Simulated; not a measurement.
## Cr (Chromium): parallel and opposed starts

A self-consistent run ends on one state, which hangs on the start. Several orders of Cr (Chromium) are therefore started and their energies compared.

Program: an electronic-structure code. Level of theory: PBEsol; plane-wave spin-polarised DFT, collinear, default PAW files, self-consistent single point. Results are calculated unless marked as measured.

**1. The starting structure**

Symmetry: Im-3m, No. 229, cubic system. Conventional cell: a = 2.884 Å, b = 2.884 Å, c = 2.884 Å, α = 90.00°, β = 90.00°, γ = 90.00°. Cr has 8 Cr at 2.50 Å nearest.

**2. Order 1, typed as ferro +**

The first start has every moment pointing the same way.

The input, input.yaml:

```yaml
crystal:
  lattice:
    - [-1.44195, 1.44195, 1.44195]
    - [1.44195, -1.44195, 1.44195]
    - [1.44195, 1.44195, -1.44195]
  atoms:
    - { symbol: Cr, position: [0.0, 0.0, 0.0], spin: 2.5 }
magnetization:
  spin_polarized: true
kpoints:
  mp_grid: { grid: [18, 18, 18] }
hamiltonian:
  xc: pbesol
scf:
  occupations: { method: fermi_dirac, width: 0.1 }
  lower_state_search: "off"
checkpoint:
  write: ground.run
  compress: false
  write_wavefunctions: false
  write_every: 100000
output:
  write_density: true
  write_potential: true
  elf: true
  volumetric_format: npy
```

On the command line:

```console
> dft run input.yaml --threads 2 --pin off --max-ram 5120MiB --backend cpu --events-out ev --progress --plain --runs-dir out
```

Numbers of over 12 decimals in the logs are rounded to 6 here.

Output:

```text
Engine: dft, aarch64-unknown-linux-gnu
Pseudopotentials: kind: paw
Pseudopotential: Cr, paw, valence charge 14, recommended cutoff 420 eV (normal), Cr.paw
Functional definition: PBEsol
  exchange = pbesol_x
  correlation = pbesol_c
Crystal: 1 atoms, lattice volume = 11.993 Å³
Basis set: ecut = 420 eV, 225 PW (Γ)
Bands: 13, of which v1, the nominal top of the filled ones, is band 7 counted from 1 (6 counted from 0)
Symmetry: 48 space group operations
Space group: Im-3m (ITA 229), of the structure as read, at distance tolerance 2.3e-5 Å
Magnetic group: BNS 229.140 (UNI 1642), of the structure as read, at distance tolerance 2.3e-5 Å
k-points: 195 of 5832
Non-local potential: Cr, projectors of the file, l = 0: 3, l = 1: 2, l = 2: 3, l = 3: 1
PAW form: soft (Blöchl's): semilocal exchange-correlation on the pseudo side does not see the compensation charge
PAW frozen core: Cr, regenerated for the run's functional, and the local potential with it (the file was generated under x = pbe(κ = 0.804, μ = 0.219515), c = pbe(β = 0.066725))
PAW one-centre angular grid: Cr, 590 points (default); XC on 64 Gauss nodes
Initial density: superposition of atomic densities (chi_scale 0.1, normalization cell)
Starting moments: Σ|m| = 2.5 μB on 1 of 1 site
Initial wavefunctions: pseudopotential atomic-orbital guess
Functional: x = pbesol(κ = 0.804, μ = 0.123457), c = pbesol(β = 0.046)
SCF iter   1: F=—  HF=-3350.009046 eV  |F-HF|=—  |Δ(HF+E_count)|=         —  Δρ=3.07e-1 (↑3.07e-1 ↓1.00e-1)  dr2=6.36e0  dr2_m=3.97e0  M=0.589 μB ∫|m|=0.611 μB  β_m=0.30  ethr=3.10e-3  ⟨swp⟩=4.0  Hψ=24022  notcnv=0
preconditioner: auto → none  [metal: Δε(μ)=0.010 eV  Ē_g=11.736 eV  σ=0.100 eV  W_gap=0.03  n_scr=0 (ndim 8)  ℏωp=26.3 eV  f_vac=0.000  D(μ)=0.97/eV (n_scr^D=12)]
SCF iter   2: F=—  HF=-3348.649108 eV  |F-HF|=—  |Δ(HF+E_count)|=    1.36e0  Δρ=1.37e-1 (↑1.37e-1 ↓1.20e-1)  dr2=1.74e-1  dr2_m=1.76e0  M=0.646 μB ∫|m|=0.653 μB  β_m=0.30  ethr=3.10e-3  ⟨swp⟩=2.0  Hψ=13091  notcnv=0  defer=186
SCF iter   3: F=—  HF=-3348.803935 eV  |F-HF|=—  |Δ(HF+E_count)|=   1.55e-1  Δρ=1.05e-1 (↑1.03e-1 ↓1.05e-1)  dr2=3.12e-2  dr2_m=1.16e0  M=0.497 μB ∫|m|=0.509 μB  β_m=0.30  ethr=1.24e-3  ⟨swp⟩=1.8  Hψ=7718  notcnv=0  defer=128
SCF iter   4: F=—  HF=-3348.919370 eV  |F-HF|=—  |Δ(HF+E_count)|=   1.15e-1  Δρ=8.37e-2 (↑8.36e-2 ↓8.37e-2)  dr2=2.71e-4  dr2_m=7.69e-1  M=0.378 μB ∫|m|=0.394 μB  β_m=0.30  ethr=2.23e-4  ⟨swp⟩=2.2  Hψ=9136  notcnv=0  defer=128
SCF iter   5: F=—  HF=-3349.005978 eV  |F-HF|=—  |Δ(HF+E_count)|=   8.66e-2  Δρ=6.77e-2 (↑6.77e-2 ↓6.69e-2)  dr2=2.30e-4  dr2_m=4.98e-1  M=0.294 μB ∫|m|=0.311 μB  β_m=0.30  ethr=1.93e-6  ⟨swp⟩=2.0  Hψ=7729  notcnv=0  defer=128
SCF iter   6: F=—  HF=-3349.061377 eV  |F-HF|=—  |Δ(HF+E_count)|=   5.54e-2  Δρ=5.40e-2 (↑5.27e-2 ↓5.40e-2)  dr2=2.14e-4  dr2_m=3.13e-1  M=0.235 μB ∫|m|=0.252 μB  β_m=0.30  ethr=1.64e-6  ⟨swp⟩=1.8  Hψ=7239  notcnv=0  defer=127
SCF iter   7: F=—  HF=-3349.095914 eV  |F-HF|=—  |Δ(HF+E_count)|=   3.45e-2  Δρ=4.25e-2 (↑4.25e-2 ↓4.20e-2)  dr2=2.50e-5  dr2_m=1.96e-1  M=0.190 μB ∫|m|=0.206 μB  β_m=0.30  ethr=1.53e-6  ⟨swp⟩=2.2  Hψ=7714  notcnv=0  defer=124
Mixer restart at iter 7: flushing history
spin-set hold released at iteration 7 (site moments contracting): the magnetisation degrees of freedom join the quasi-Newton model from the next iteration; the mixer history was flushed
SCF iter   8: F=—  HF=-3349.117472 eV  |F-HF|=—  |Δ(HF+E_count)|=   2.16e-2  Δρ=3.37e-2 (↑3.37e-2 ↓3.32e-2)  dr2=2.95e-5  dr2_m=1.23e-1  M=0.156 μB ∫|m|=0.170 μB  β_m=0.57  ethr=1.79e-7  ⟨swp⟩=2.0  Hψ=8123  notcnv=0  defer=122
SCF iter   9: F=—  HF=-3349.154077 eV  |F-HF|=—  |Δ(HF+E_count)|=   3.66e-2  Δρ=6.13e-3 (↑5.01e-3 ↓6.13e-3)  dr2=1.29e-4  dr2_m=3.40e-3  M=0.029 μB ∫|m|=0.035 μB  β_m=0.79  ethr=1.79e-7  ⟨swp⟩=2.8  Hψ=9679  notcnv=0  defer=120
SCF iter  10: F=—  HF=-3349.155444 eV  |F-HF|=—  |Δ(HF+E_count)|=   1.37e-3  Δρ=1.55e-3 (↑1.55e-3 ↓7.70e-4)  dr2=4.35e-4  dr2_m=2.61e-5  M=0.002 μB ∫|m|=0.005 μB  β_m=0.63  ethr=1.79e-7  ⟨swp⟩=2.1  Hψ=8852  notcnv=0  defer=92
SCF iter  11: F=—  HF=-3349.155330 eV  |F-HF|=—  |Δ(HF+E_count)|=   1.15e-4  Δρ=5.45e-4 (↑2.66e-4 ↓5.45e-4)  dr2=2.60e-5  dr2_m=1.23e-5  M=0.001 μB ∫|m|=0.004 μB  β_m=0.71  ethr=1.79e-7  ⟨swp⟩=2.0  Hψ=8134  notcnv=0  defer=92
SCF iter  12: F=—  HF=-3349.155349 eV  |F-HF|=—  |Δ(HF+E_count)|=   1.92e-5  Δρ=7.34e-5 (↑7.34e-5 ↓6.82e-5)  dr2=4.83e-8  dr2_m=5.34e-7  M=-0.000 μB ∫|m|=0.000 μB  β_m=0.85  ethr=7.14e-10  ⟨swp⟩=3.0  Hψ=20771  notcnv=0
iter 13 did not close the SCF: its close was put off for a magnetic moment that had not settled (scf_convergence_deferred on its scf_iter line)
SCF iter  13: F=-3349.155350 eV  HF=-3349.155350 eV  |F-HF|=2.50e-8  |Δ(HF+E_count)|=   1.01e-6  Δρ=1.15e-5 (↑1.15e-5 ↓1.13e-5)  dr2=2.16e-10  dr2_m=1.42e-8  M=0.000 μB ∫|m|=0.000 μB  β_m=0.93  ethr=3.45e-10  ⟨swp⟩=3.8  Hψ=17993  notcnv=0
iter 14 did not close the SCF: its close was put off for a magnetic moment that had not settled (scf_convergence_deferred on its scf_iter line)
SCF iter  14: F=-3349.155350 eV  HF=-3349.155350 eV  |F-HF|=5.00e-11  |Δ(HF+E_count)|=   3.31e-8  Δρ=1.05e-6 (↑9.14e-7 ↓1.05e-6)  dr2=6.47e-11  dr2_m=8.19e-11  M=0.000 μB ∫|m|=0.000 μB  β_m=0.96  ethr=1.54e-12  ⟨swp⟩=1.0  Hψ=15214  notcnv=0
SCF iter  15: F=-3349.155350 eV  HF=-3349.155350 eV  |F-HF|=2.27e-12  |Δ(HF+E_count)|=  1.43e-10  Δρ=1.11e-7 (↑1.11e-7 ↓1.07e-7)  dr2=2.78e-14  dr2_m=1.30e-12  M=0.000 μB ∫|m|=0.000 μB  ethr=1.00e-12  ⟨swp⟩=1.0  Hψ=14452  notcnv=0
WARN: the starting moments were not kept: the SCF closed with an absolute magnetisation of 8.3e-7 μB, where they sum to 2.5 μB in size (1 site). That is at most 0.1 of that sum. Measured as dr2_m measures the in/out step, that magnetisation stands 2.0e-13 eV from none, at or under the dr2_threshold of 1.0e-7 eV: it is no larger than a step whose dr2_m would equal this threshold. The system may hold no moment; this SC [...]
SCF 1 converged in 15 iterations: F = -3349.155350 eV  dr2 = 2.78e-14
  greatest PAW one-centre occupation: 1.000 electrons in one spin orbital (limit 2), on the Cr atom at site 0 (counted from 0), in its partial waves of l = 0
SCF converged after 15 iterations
Magnetization: 0.0000 μB (7.0000 up, 7.0000 down)
Absolute magnetization: 0.0000 μB (∫|ρ↑−ρ↓|, with the PAW one-centre terms)
Spin contamination: 0.0000 ħ² per cell (⟨S²⟩ above its minimum at these occupations)
Per-site moments (μB) at R_I (Å): [(1.5819114459051737e-8, 1.030231)]
Free energy (F): -3349.155350 eV
Harris-Foulkes:  -3349.155350 eV  (|F-HF|=2.27e-12)
Internal energy: -3349.128760 eV  (E = F + TS)
E sigma→0 (E₀):  -3349.142055 eV
Entropy (-TS):   -0.026590 eV (-26.590 meV/atom)
Fermi energy:    18.462692 eV
--- Per-component energies (eV) ---
  E_band       = -156.423791
  E_kinetic    = 342.264833
  E_local      = -1207.431879  (includes V_loc(G=0)·N_el)
  E_nonlocal   = 79.509809
  E_hartree    = 522.502423
  E_xc         = -138.841728
  E_vxc        = -177.883773  (∫ρ·V_xc dr)
  E_paw        = -1166.523568  (= ΣΔE_a)
  E_vpaw       = -237.888005  (= ΣTr[D̂ρ^β])
  E_aug_tail   = 0.000379  (compensation charges beyond the density's cutoff)
  E_ewald      = -1780.769030
  E_core_change = 0.160000  (= ΣΔE_core)
  E_smearing   = -0.026590  (= −TS)
  E_closure    = 0.000000  (closes the sum)
  Σ components = -3349.155350   (vs F -3349.155350, Δ=0.00e0)
--- Band table (eV; the first three rows and the last of 390) ---
  k-point 0 ↑: bands = [... 3 lower, -24.1175, 10.6838, 17.6039, 17.6039, 17.6039, 19.5430, 19.5430, 40.4361, ... 2 higher]
  k-point 1 ↑: bands = [... 3 lower, -24.1176, 10.8152, 17.5537, 17.5960, 17.6924, 19.4866, 19.5466, 40.0681, ... 2 higher]
  k-point 2 ↑: bands = [... 3 lower, -24.1181, 11.1991, 17.4113, 17.5574, 17.9519, 19.3546, 19.5591, 39.0606, ... 2 higher]
  k-point 194 ↓: bands = [... 3 lower, -24.6897, 14.3267, 14.3267, 20.8288, 20.8288, 20.8288, 28.6590, 28.6590, ... 2 higher]
```

Elapsed: 3.5 s, on 2 threads of Arm Neoverse V2, shared host; peak memory 0.29 GiB; 6.2 s of CPU time.

Reading the cycles: dr2 is the Hartree energy of the density residual (eV), the measure of convergence; HF is the Harris–Foulkes estimate of the energy, which meets the free energy F at convergence.

The site moment vanishes on all atoms.

The run ends non-magnetic by the rule used here (no moment over 0.15 μB; the largest is 0.000).

Valence density in the ac plane of the conventional cell at fractional y = 0.000, with atoms of Cr within 0.2 Å of it. It is the smooth field of the valence electrons, not physical close to the nuclei.

Values in e/Å³, 14 rows by 14 columns, each cell a mean:
```
18 14  7  3  1  0  0  0  0  0  1  3  9 15
10  8  4  2  1  0  0  0  0  0  1  2  5  9
 4  3  2  1  0  0  0  0  0  0  0  1  2  3
 1  1  1  0  0  0  0  0  0  0  0  0  1  1
 0  0  0  0  0  0  0  0  0  0  0  0  0  0
 0  0  0  0  0  0  0  0  0  0  0  0  0  0
 0  0  0  0  0  0  0  0  0  0  0  0  0  0
 0  0  0  0  0  0  0  0  0  0  0  0  0  0
 0  0  0  0  0  0  0  0  0  0  0  0  0  0
 1  1  1  0  0  0  0  0  0  0  0  0  1  1
 3  2  1  1  0  0  0  0  0  0  0  1  2  3
 9  7  4  1  1  0  0  0  0  0  1  2  4  7
16 13  7  2  1  0  0  0  0  0  1  3  8 14
21 16  9  3  1  0  0  0  0  0  1  4 10 18
```
Columns run along a (2.9 Å), rows up along c (2.9 Å), edges of the conventional cell, whose origin can differ from the input's. Atoms in or near the plane, at fractional coordinates: Cr at (0.00, 0.00).

ELF in the ac plane of the conventional cell at fractional y = 0.000, with atoms of Cr within 0.2 Å of it. It is the smooth field of the valence electrons, not physical close to the nuclei.

Values, 14 rows by 14 columns, each cell a mean:
```
0.91 0.87 0.73 0.43 0.18 0.17 0.31 0.39 0.28 0.15 0.22 0.51 0.77 0.88
0.80 0.75 0.61 0.35 0.19 0.22 0.36 0.43 0.33 0.20 0.19 0.40 0.64 0.77
0.55 0.50 0.39 0.24 0.21 0.30 0.42 0.47 0.40 0.27 0.19 0.26 0.40 0.51
0.22 0.22 0.20 0.21 0.28 0.38 0.45 0.48 0.44 0.37 0.25 0.19 0.19 0.22
0.14 0.17 0.21 0.30 0.38 0.43 0.45 0.45 0.45 0.43 0.37 0.27 0.20 0.15
0.25 0.29 0.34 0.41 0.44 0.45 0.43 0.41 0.43 0.45 0.44 0.40 0.33 0.28
0.37 0.39 0.44 0.47 0.47 0.44 0.41 0.39 0.41 0.45 0.48 0.47 0.43 0.39
0.29 0.32 0.38 0.43 0.46 0.45 0.42 0.41 0.43 0.45 0.45 0.42 0.36 0.31
0.15 0.18 0.23 0.32 0.40 0.44 0.45 0.44 0.45 0.43 0.38 0.30 0.22 0.17
0.18 0.17 0.17 0.21 0.31 0.40 0.46 0.47 0.44 0.38 0.28 0.21 0.19 0.18
0.46 0.41 0.31 0.21 0.21 0.32 0.43 0.47 0.41 0.30 0.21 0.24 0.35 0.43
0.77 0.72 0.57 0.31 0.17 0.23 0.38 0.44 0.34 0.21 0.20 0.39 0.61 0.73
0.90 0.85 0.72 0.41 0.17 0.18 0.32 0.39 0.29 0.17 0.22 0.50 0.75 0.87
0.94 0.90 0.77 0.46 0.18 0.15 0.29 0.37 0.25 0.14 0.22 0.55 0.80 0.91
```
Columns run along a (2.9 Å), rows up along c (2.9 Å), edges of the conventional cell, whose origin can differ from the input's. Atoms in or near the plane, at fractional coordinates: Cr at (0.00, 0.00).

**3. Start 2: antiferro q=(1/2,1/2,1/2) +−**

Wavevectors q are in fractions of the reciprocal vectors of the first cell as typed.

Now an order with opposed moments, at the same cutoff and smearing.

The cell is doubled to 2 atoms to hold this order.

input.yaml, the sections that differ from step 2:

```yaml
crystal:
  lattice:
    - [-2.8839, 2.8839, 2.8839]
    - [0.0, 0.0, 2.8839]
    - [0.0, 2.8839, 0.0]
  atoms:
    - { symbol: Cr, position: [0.0, 0.0, 0.0], spin: 2.5 }
    - { symbol: Cr, position: [0.5, 0.0, 0.0], spin: -2.5 }
kpoints:
  mp_grid: { grid: [9, 18, 18] }
# magnetization, hamiltonian, scf, checkpoint: as in step 2
# output: removed
```

Output:

```text
[...]
Crystal: 2 atoms, lattice volume = 23.985 Å³
Basis set: ecut = 420 eV, 461 PW (Γ)
Bands: 21, of which v1, the nominal top of the filled ones, is band 14 counted from 1 (13 counted from 0)
[... 1 set-up line as in the run before ...]
[...]
k-points: 110 of 2916
[...]
Starting moments: Σ|m| = 5 μB on 2 of 2 sites
Starting magnetic order: antiferromagnet; a translation exchanges its spin sublattices: spin-degenerate at every k-point
[...]
SCF iter   1: F=—  HF=-6701.181937 eV  |F-HF|=—  |Δ(HF+E_count)|=         —  Δρ=1.72e-1 (↑1.72e-1 ↓1.72e-1)  dr2=1.15e1  dr2_m=3.27e0  M=0.000 μB ∫|m|=2.779 μB  β_m=0.30  ethr=3.10e-3  ⟨swp⟩=4.0  Hψ=7959  notcnv=0
[...]
SCF iter  16: F=-6698.329346 eV  HF=-6698.329346 eV  |F-HF|=2.69e-10  |Δ(HF+E_count)|=   8.30e-8  Δρ=2.57e-6 (↑2.57e-6 ↓2.57e-6)  dr2=9.83e-11  dr2_m=1.42e-9  M=0.000 μB ∫|m|=2.009 μB  ethr=4.83e-12  ⟨swp⟩=1.0  Hψ=7488  notcnv=0
SCF 1 converged in 16 iterations: F = -6698.329346 eV  dr2 = 9.83e-11
[...]
SCF converged after 16 iterations
Magnetization: 0.0000 μB (14.0000 up, 14.0000 down)
Absolute magnetization: 2.0091 μB (∫|ρ↑−ρ↓|, with the PAW one-centre terms)
[...]
Per-site moments (μB) at R_I (Å): [(0.939053, 1.030231), (-0.939053, 1.030231)]
Free energy (F): -6698.329346 eV
[...]
Internal energy: -6698.296345 eV  (E = F + TS)
E sigma→0 (E₀):  -6698.312845 eV
Entropy (-TS):   -0.033001 eV (-16.500 meV/atom)
Fermi energy:    18.439810 eV
[...]
```

Wall time 2.5 s (2 threads); peak memory 0.33 GiB.

Site moment by atom:

| atom | site moment (μB) |
| --- | --- |
| Cr1 | 0.939 |
| Cr2 | -0.939 |

The run ends antiferromagnetic, with moments up to 0.939 μB, 9.32 meV an atom below the first run in free energy.

**4. Run 3 (antiferro q=(0,0,1/2) +−)**

A self-consistent run from these starting moments shows which magnetic state they lead to.

This order needs a doubled cell of 2 atoms.

This run holds the same structure in another cell (a 4.995 → 2.498 Å, b 2.884 → 2.498 Å, c 2.884 → 4.995 Å, α 90.0 → 109.5°, β 54.7 → 109.5°, γ 54.7 → 109.5°).

input.yaml, the sections that differ from step 3:

```yaml
crystal:
  lattice:
    - [-1.44195, 1.44195, 1.44195]
    - [1.44195, -1.44195, 1.44195]
    - [2.8839, 2.8839, -2.8839]
  atoms:
    - { symbol: Cr, position: [0.0, 0.0, 0.0], spin: 2.5 }
    - { symbol: Cr, position: [0.0, 0.0, 0.5], spin: -2.5 }
kpoints:
  mp_grid: { grid: [18, 18, 9] }
# magnetization, hamiltonian, scf, checkpoint: as in step 3
```

Output:

```text
[...]
Crystal: 2 atoms, lattice volume = 23.985 Å³
Basis set: ecut = 420 eV, 459 PW (Γ)
Bands: 21, of which v1, the nominal top of the filled ones, is band 14 counted from 1 (13 counted from 0)
Symmetry: 8 space group operations
[...]
k-points: 455 of 2916
[...]
Starting moments: Σ|m| = 5 μB on 2 of 2 sites
[...]
Magnetization: 0.0000 μB (14.0000 up, 14.0000 down)
Absolute magnetization: 0.0000 μB (∫|ρ↑−ρ↓|, with the PAW one-centre terms)
[...]
Per-site moments (μB) at R_I (Å): [(1.5863383533592452e-6, 1.030231), (-1.5863383533592452e-6, 1.030231)]
Free energy (F): -6698.310700 eV
[...]
Internal energy: -6698.257520 eV  (E = F + TS)
E sigma→0 (E₀):  -6698.284110 eV
Entropy (-TS):   -0.053180 eV (-26.590 meV/atom)
Fermi energy:    18.462691 eV
[...]
[key lines of the parts left out:]
SCF converged after 21 iterations
```

Elapsed: 11 s, on 2 threads; peak memory 0.52 GiB; 21 s of CPU time.

The site moment vanishes on all atoms.

The run ends non-magnetic by the rule used here (no moment over 0.15 μB; the largest is 0.000).

**5. Energies of the orders**

Lowest of the starts tried; no proof of the ground state; «order kept» is no where a typed moment turned over or fell under 0.15 μB. Ranking, by row:

| typed order | final state | order kept | energy over the lowest (meV an atom) | energy (meV a magnetic atom) | largest moment (μB) | net moment (μB a cell) | atoms |
| --- | --- | --- | --- | --- | --- | --- | --- |
| antiferro q=(1/2,1/2,1/2) +- | antiferromagnetic | yes | 0 | 0 | 0.939 | 0 | 2 |
| antiferro q=(0,0,1/2) +- | non-magnetic | no | 9.323 | 9.323 | 0 | 0 | 2 |
| ferro + | non-magnetic | no | 9.323 | 9.323 | 0 | 0 | 1 |

**6. What came out**

| Property | Result |
| --- | --- |
| lowest state found | antiferromagnetic (typed antiferro q=(1/2,1/2,1/2) +−) |
| largest site moment in that state | 0.939 μB |
| net moment a cell in that state | 0 μB |
| next state | non-magnetic, 9.32 meV a magnetic atom higher |

**Reading.** Of the runs that finished, the antiferromagnetic state from the start «antiferro q=(1/2,1/2,1/2) +−» lies lowest, with moments up to 0.939 μB, 9.3 meV a magnetic atom below the next, a non-magnetic state. That difference is the free energy gained by forming the moments at this smearing; at zero width it is larger. 2 of 3 starts lost or turned typed moments, so their energies belong to the state reached, not the one typed. These are free energies at a smearing of 0.1 eV; extrapolated to zero width the step to the next state is 14.4 meV a magnetic atom.

What this leaves open: Only free energies at a smearing of 0.1 eV are compared; with states at the Fermi level the differences shift at zero width. Only 2 distinct collinear end states were compared; further patterns, canted and longer-period orders are not in the ranking. The cell is a database entry; whether it is the phase that this substance takes at low temperature was not checked, so the results belong to this structure alone. The program's own search for lower states was off in the run that this rests on.

[Logs and program files are shortened in this print: banners, set-up blocks, solver, clock and traceback lines can be left out without a mark of their own.]

[Logs are printed without paths, hosts, clocks, repeated set-up lines and the standing remarks that a program may print on its own settings, such as how far it seeks lower states.]

[Hosts, paths, dates, database ids (printed as entryN), source tags and the programs' standing remarks are cut or masked in the printed files.]

[Where a cell is said to come from a database of computed structures, the database is the Materials Project.]
